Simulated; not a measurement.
# Charge state +3 of V_N (site 1) in Si3N4 (P6_3/m), part 2 of 2

Wanted: the geometry of V_N (site 1) at charge +3 in Si3N4 (P6_3/m), and the states that it brings. We take a cell of 126 host atoms with 1 N taken out.

Plane-wave PAW DFT, PBEsol; relaxation and single points of a defect supercell at fixed charge in a uniform background.

So far: The starting structure; Relaxing the atoms, PBEsol.

## Step 2: Relaxing the atoms, PBEsol (continued)

Level of this step: plane-wave PAW DFT, PBEsol; relaxation of all atoms of a defect supercell at fixed charge in a uniform background; PAW set soft_1.

Step by step:

| step | energy less that of the first step (eV) | largest force component (eV/Å) |
| --- | --- | --- |
| 1 | 0.0000 | 5.0322 |
| 2 | -4.2983 | 2.8586 |
| 3 | -6.8507 | 0.2328 |
| 4 | -6.8735 | 0.0707 |
| 5 | -6.8778 | 0.0268 |
| 6 | -6.8789 | 0.0191 |

The atoms that moved most (Å, from the sites as typed, ahead of the random displacement, the mean shift of all atoms taken out):

| atom | dx | dy | dz | length |
| --- | --- | --- | --- | --- |
| N74 | 0.068 | 0.109 | 0.019 | 0.130 |
| N115 | 0.067 | 0.108 | -0.022 | 0.129 |
| N122 | -0.024 | -0.116 | -0.036 | 0.123 |
| N81 | -0.025 | -0.115 | 0.028 | 0.121 |
| Si100 | -0.043 | -0.098 | -0.050 | 0.118 |
| Si59 | -0.042 | -0.100 | 0.045 | 0.117 |
| N62 | 0.030 | 0.099 | -0.001 | 0.103 |
| Si56 | 0.034 | 0.078 | -0.001 | 0.086 |

The largest force component ends at 0.0191 eV/Å, within the tolerance of 0.02 eV/Å. The energy fell by 6.88 eV, counted from the randomly displaced start.

Neighbours of the ideal centre at the end:

| atom | distance (Å) |
| --- | --- |
| Si100 | 1.590 |
| Si59 | 1.598 |
| Si56 | 1.619 |
| N62 | 2.600 |
| N122 | 2.616 |
| N81 | 2.623 |
| N115 | 2.666 |
| N74 | 2.669 |
| N107 | 2.707 |
| N66 | 2.711 |

## Step 3: Levels and charges at this geometry

The relaxed structure is kept and the sampling changed to a 2×2×2 shifted mesh. This run also reports how far each state near the gap is spread.

The sampling is now a 2×2×2 shifted mesh.

The input, qp3.point/input.yaml:

```yaml
crystal:
  checkpoint: "../qp3.relax.run"
  host: checkpoint
total_charge: 3
basis:
  ecutwfc: 420
  xc_grid: 2
hamiltonian:
  xc: pbesol
  pseudopotentials: { kind: paw, paw: { folder: soft_1 }, xc_functional: pbe }
kpoints:
  mp_grid: { grid: [2, 2, 2], shift: [0.5, 0.5, 0.5] }
scf:
  occupations: { method: fermi_dirac, width: 0.01 }
  max_iter: 80
output:
  forces: true
  eigenvalues: true
  charged_corrections:
    epsilon: [4.29, 4.29, 4.37]
    static_epsilon: [8.29, 8.29, 8.25]
    defect_position: [0.576408, 0.453208, 0.583333]
  eigenstates: { localisation: true }
  populations: true
  band_densities: [{ bands: [v1, v1] }, { bands: [c1, c1] }]
  write_density: true
  write_potential: true
  volumetric_format: npy
checkpoint:
  read: "../qp3.relax.run"
  write: "../qp3.point.run"
  compress: false
  write_wavefunctions: false
  write_every: 100000
```

Launch:

```console
dft run input.yaml --threads 4 --pin off --max-ram 15073MiB --backend cpu --events-out ev --progress --plain --runs-dir out
```

Numbers of over 12 decimals in the logs are rounded to 6 here.

The log of the run:

```text
[...]
crystal.checkpoint: the structure is that of <dir>, a `relax` run, at its step 6: its result, under pbesol at a charge of 3 e; 125 atoms read, 0 with a starting moment; crystal.structure_sha256 for this input is
[...]
Crystal: 125 atoms, lattice volume = 1203.476 Å³
Basis set: ecut = 420 eV, 23609 PW (Γ), exchange–correlation on 180×180×120 points (8 copies of the dense FFT grid, shifted against one another)
Bands: 409, of which v1, the nominal top of the filled ones, is band 284 counted from 1 (283 counted from 0)
Symmetry: 1 space group operations
[...]
k-points: 4 of 8 (time reversal used)
[...]
Stability of the state it starts from, as read at its close in the unpolarized treatment: not read negative (Ritz values of 1 − χ₀K, real part plus size of imaginary part, from 1.1 to 1.4, by its mixing steps under no symmetry)
[...]
iter 1 solved again at ethr=1.44e-5 eV; its pass at ethr=3.10e-3 eV (dr2=8.17e-2 eV) is discarded
[...]
SCF iter  13: F=-60601.292590 eV  HF=-60601.292590 eV  |F-HF|=4.36e-8  |Δ(HF+E_count)|=   1.72e-8  Δρ=1.63e-6  dr2=4.97e-8  ethr=1.76e-11  ⟨swp⟩=14.0  Hψ=10143  notcnv=0
SCF 1 converged in 13 iterations: F = -60601.292590 eV  dr2 = 4.97e-8
[...]
SCF converged after 13 iterations
Free energy (F): -60601.292590 eV
[...]
Internal energy: -60601.279037 eV  (E = F + TS)
E sigma→0 (E₀):  -60601.285813 eV
Entropy (-TS):   -0.013552 eV (-0.108 meV/atom)
Fermi energy:    8.927631 eV
[...]
--- Forces (eV/Å), atoms counted from 1 ---
  atom   1  Si     0.07522769    -0.09988998    -0.00463817
  atom   2  Si     0.01275979    -0.11827511     0.00525602
  [... 53 atoms left out ...]
  atom  56  Si    -0.04155616    -0.04897086     0.01116723
  [... 2 atoms left out ...]
  atom  59  Si    -0.03199728     0.10526610     0.02255952
  [... 2 atoms left out ...]
  atom  62  N     -0.01633540     0.03002635     0.00522331
  [... 3 atoms left out ...]
  atom  66  N     -0.00932808    -0.01492465     0.00389315
  [... 7 atoms left out ...]
  atom  74  N     -0.00806307     0.02801764    -0.01724653
  [... 6 atoms left out ...]
  atom  81  N      0.00507133    -0.03735879     0.00067223
  [... 18 atoms left out ...]
  atom 100  Si     0.00701210     0.06401556    -0.01242694
  [... 6 atoms left out ...]
  atom 107  N      0.00556549    -0.04402994     0.02134493
  [... 7 atoms left out ...]
  atom 115  N      0.00164411     0.03018615     0.00176863
  [... 6 atoms left out ...]
  atom 122  N     -0.01543831    -0.03820989     0.00846330
  [... 3 atoms left out ...]
  max |Σ_I F_I| component: 4.76e-5 eV/Å
[...]
F Makov-Payne    = n/a  (the rows are of the electrons' constant alone; dft place-levels tells what screens the charge)
[...]
--- Band table (eV) ---
[...]
[... further k-points left out ...]
--- Löwdin populations: 125 sites ---
  site symbol       q [e]
     0     Si      2.5947
     1     Si      2.5899
  [... 53 atoms left out ...]
    55     Si      2.8226
  [... 2 atoms left out ...]
    58     Si      2.8542
  [... 2 atoms left out ...]
    61      N      5.8949
  [... 3 atoms left out ...]
    65      N      5.8875
  [... 7 atoms left out ...]
    73      N      5.8822
  [... 6 atoms left out ...]
    80      N      5.8859
  [... 18 atoms left out ...]
    99     Si      2.8538
  [... 6 atoms left out ...]
   106      N      5.8884
  [... 7 atoms left out ...]
   114      N      5.8819
  [... 6 atoms left out ...]
   121      N      5.8858
  [... 3 atoms left out ...]
  spilling = 0.014220 (of n_electrons = 568.000000)
--- Band densities, each state counted as filled ---
  window                                       electrons  max residual (eV)  cut levels
  bands: [v1, v1]                               2.000000             8.4e-9           0
  bands: [c1, c1]                               2.000000             4.1e-5           0
```

Run time: 3.5 min. Hardware: 4 threads of Arm Neoverse V2, shared host; peak memory 8.1 GiB.

In the SCF lines HF is the Harris–Foulkes energy and dr2 the Hartree energy of the density residual, in eV; the loop may stop once dr2 is under the threshold and the program's other checks hold. Hψ counts applications of the Hamiltonian.

Under PBEsol at a 2×2×2 shifted mesh the largest force component on this structure is 0.12 eV/Å, so it isn't at rest in these settings.

States next to the filling edge at the first k-point, on the run's own zero (eigenstates.tsv). The participation number counts the atoms that a state is spread over, of 125; bands count from 0.

| spin | band | energy (eV) | occupation | participation | largest share on | share |
| --- | --- | --- | --- | --- | --- | --- |
| both | 279 | 8.582 | 2.00 | 22.2 | N105 | 0.08 |
| both | 280 | 8.608 | 2.00 | 59.6 | N22 | 0.04 |
| both | 281 | 8.720 | 2.00 | 37.5 | N103 | 0.07 |
| both | 282 | 8.806 | 2.00 | 33.6 | N105 | 0.07 |
| both | 283 | 8.817 | 2.00 | 62.4 | N104 | 0.04 |
| both | 284 | 8.925 | 1.12 | 52.8 | N64 | 0.04 |
| both | 285 | 11.374 | 0.00 | 7.6 | Si100 | 0.23 |
| both | 286 | 11.997 | 0.00 | 8.3 | Si56 | 0.25 |
| both | 287 | 13.237 | 0.00 | 15.3 | Si56 | 0.16 |
| both | 288 | 14.162 | 0.00 | 111.5 | Si2 | 0.02 |
| both | 289 | 14.214 | 0.00 | 106.3 | Si55 | 0.02 |

Löwdin populations of the atoms near the centre, and their excess over far atoms of the same element, which can also hold differences between inequivalent host sites (the log counts sites from 0):

| atom | distance from the centre (Å) | electrons | excess |
| --- | --- | --- | --- |
| Si100 | 1.59 | 2.854 | 0.261 |
| Si59 | 1.60 | 2.854 | 0.261 |
| Si56 | 1.62 | 2.823 | 0.230 |
| N62 | 2.60 | 5.895 | -0.009 |
| N122 | 2.62 | 5.886 | -0.018 |
| N81 | 2.62 | 5.886 | -0.018 |
| N115 | 2.67 | 5.882 | -0.022 |
| N74 | 2.67 | 5.882 | -0.022 |

Valence density in the ab plane at fractional z = 0.583, through the centre, with atoms of Si and N within 0.45 Å of it. It is the smooth field of the valence electrons, not physical close to the nuclei.

Ten even steps from '0' (0.0 e/Å³) to '9' (3.5 e/Å³), each cell a mean:
```
000000000000000000000268742000000000
000000000000000000001232110000000000
000000000000000000000100000000000000
000000002331000000012100000000013321
000000148951000001257410000001389731
111000379720000002699410000002697411
542101343100000002674100000001331112
983100110000000001110000000000000138
742000000000000000000000000000001268
110000000000000000000000000000001232
000000000000000000000000000000000100
000000023321000000000000000000012110
000001489731000000000000000001256520
000002697411121000000000000001599510
000001221012563110000000000002574100
000000000027995200000000000001110000
000000000147742000000000000000000000
000000000122110000000000000000000000
000000000100000000000000000000000000
000000012210000000013321000000001331
000001257520000001379731000000037962
000001699510000002697411111000279730
000002564100000001221112552101343100
000001110000000000000037983100110000
```
Columns run along a (12.8 Å), rows up along b (12.8 Å). Atoms in or near the plane, at fractional coordinates: Si at (0.02, 0.81), Si at (0.36, 0.48), Si at (0.69, 0.14), Si at (0.20, 0.22), Si at (0.52, 0.88), Si at (0.86, 0.55), Si at (0.12, 0.64), Si at (0.46, 0.32), Si at (0.78, 0.97), N at (0.00, 0.67), N at (0.34, 0.34), N at (0.67, 0.00), N at (0.22, 0.45), N at (0.55, 0.12) and more.

Electrostatic potential energy in the ab plane at fractional z = 0.583, through the centre, with atoms of Si and N within 0.45 Å of it. With pseudopotentials it is smooth inside the atoms' cores, unlike the true potential.

Values in eV, 13 rows by 16 columns, each cell a mean:
```
 13  12  11  11  13  13  12  10  -6  -8 -16 -13 -15  -8  12  14
 -7  -6  10  13   8   9  10 -11 -14  -7  10   5   4  11  11  10
-13  -7  11 -17 -20  11  11  -2 -19 -11  13  12   9  -8 -29 -15
-17   3  -7  -9   9  14  14   8 -20   1  13  13  11  -1   2  -4
-20 -16 -17   5  14  14  13  12   9  12  14  13  13   9   3 -21
  5  -9   3  12  13   8  -1   8  12  12  10  10   5 -13 -19   5
 12  11   7 -15 -10 -14 -19   7  12  10   9  10  -1 -16 -14  10
 13  11   0 -17  -3 -17  -3   5   3  10  12  13  11 -15 -24  10
 14  13  13   9   0 -33 -17 -15 -14  10  14  14  13   7   9  13
 11  11  -2 -16  -9   2 -10 -11   7  14  14  10   9  11  13  13
 10   8 -18 -14   4  12  10  10   6  -2  -3 -17  -3  12   5   2
 13  11   1 -31  -4  13  11   7 -26 -17 -18 -12   7   3 -32  -2
 14  14   6  -2  11  14  13  12   9   8 -17 -15  -8 -14   5  14
```
Columns run along a (12.8 Å; values clipped at the 3rd and 97th percentile), rows up along b (12.8 Å). Atoms in or near the plane, at fractional coordinates: Si at (0.02, 0.81), Si at (0.36, 0.48), Si at (0.69, 0.14), Si at (0.20, 0.22), Si at (0.52, 0.88), Si at (0.86, 0.55), Si at (0.12, 0.64), Si at (0.46, 0.32), Si at (0.78, 0.97), N at (0.00, 0.67), N at (0.34, 0.34), N at (0.67, 0.00), N at (0.22, 0.45), N at (0.55, 0.12) and more.

From the caveats of place-levels on the PBEsol run of this state at a 2×2×2 shifted mesh, each cut to its opening words:

- charge +3: it parts from the run at its places by a charge that spreads by about 2.8 Å along one vector (1.5 Å or more is wide), by its potential at epsilon [4.29, 4.29, [...]
- charge +3: a band-filling correction moves a carrier to the host's band edge, which changes its energy by -1.558 eV
- charge +3: its alignment with the host at atomic sites is doubtful: the mean over the far sites moves by +0.1673 eV from their farther parts to their nearer, more than [...]
- charge +3: its sublattices stand up to 0.0356 Å off the host's, which by the two runs' forces adds about +0.01 eV to its energy against the host's, and moves the band [...]
- charge +3: its displacements don't fall off away from the defect: farther atoms stand 0.021 Å off the host's places

## Step 4: Summary of results

| Item | Value |
| --- | --- |
| charge | +3 |
| total moment | none, the run has no spin polarisation |
| energy gained in the first finished relaxation of this state as set up | 6.88 eV, from the randomly displaced start |
| largest displacement from the ideal sites | 0.13 Å |
| atoms nearest to the centre | Si 1.59, Si 1.60, Si 1.62, N 2.60, N 2.62, N 2.62, N 2.67, N 2.67 Å |
| states at the filling edge | filled in part |

What this shows: At charge +3 the cell relaxes by 6.88 eV from its start (a figure that depends in part on that start) in its first finished relaxation; after the last one (PBEsol) atoms stand up to 0.13 Å from the ideal sites. place-levels (PBEsol) holds charge +3 at 0 μB (lowest) and 2 μB (0.06 eV over the lowest), and puts (+3/+2) at 0.00 eV (with band filling) above the valence top, with a gap of 4.53 eV. The energy fell by 6.879 eV from the randomly displaced start; against the sites as typed, N74 ends farthest off, by 0.13 Å, once the mean shift is taken out. Against a neutral run at the same places, place-levels reads the difference in charge as wide (2.78 Å where it is widest against the cell, wide from 1.47 Å); the carrier so read can be that of either run. Under PBEsol at a 2×2×2 shifted mesh, some levels at the filling edge are filled in part, under a smearing of 0.01 eV. Under PBEsol at a 2×2×2 shifted mesh, the place-levels run that reads this state adds a band-filling term of -1.56 eV, which it does where it finds carriers beyond a band edge of the host. Limits: the images are only 8.5 Å apart; PBEsol makes the gap too small and tends to spread out bound carriers; force components of up to 0.12 eV/Å remain in a run at the final settings.

[Logs are printed without paths, hosts, clocks, repeated set-up lines and the standing remarks that a program may print on its own settings, such as how far it seeks lower states.]

[Hosts, paths, dates, database ids (printed as entryN), source tags and the programs' standing remarks are cut or masked in the printed files.]

[A defect's name tells the site on which it was built; relaxed atoms can leave that site.]

[For some hosts the program warned that the k-mesh of the response run may be too coarse for force constants and the static dielectric constant; such warnings are not shown here.]
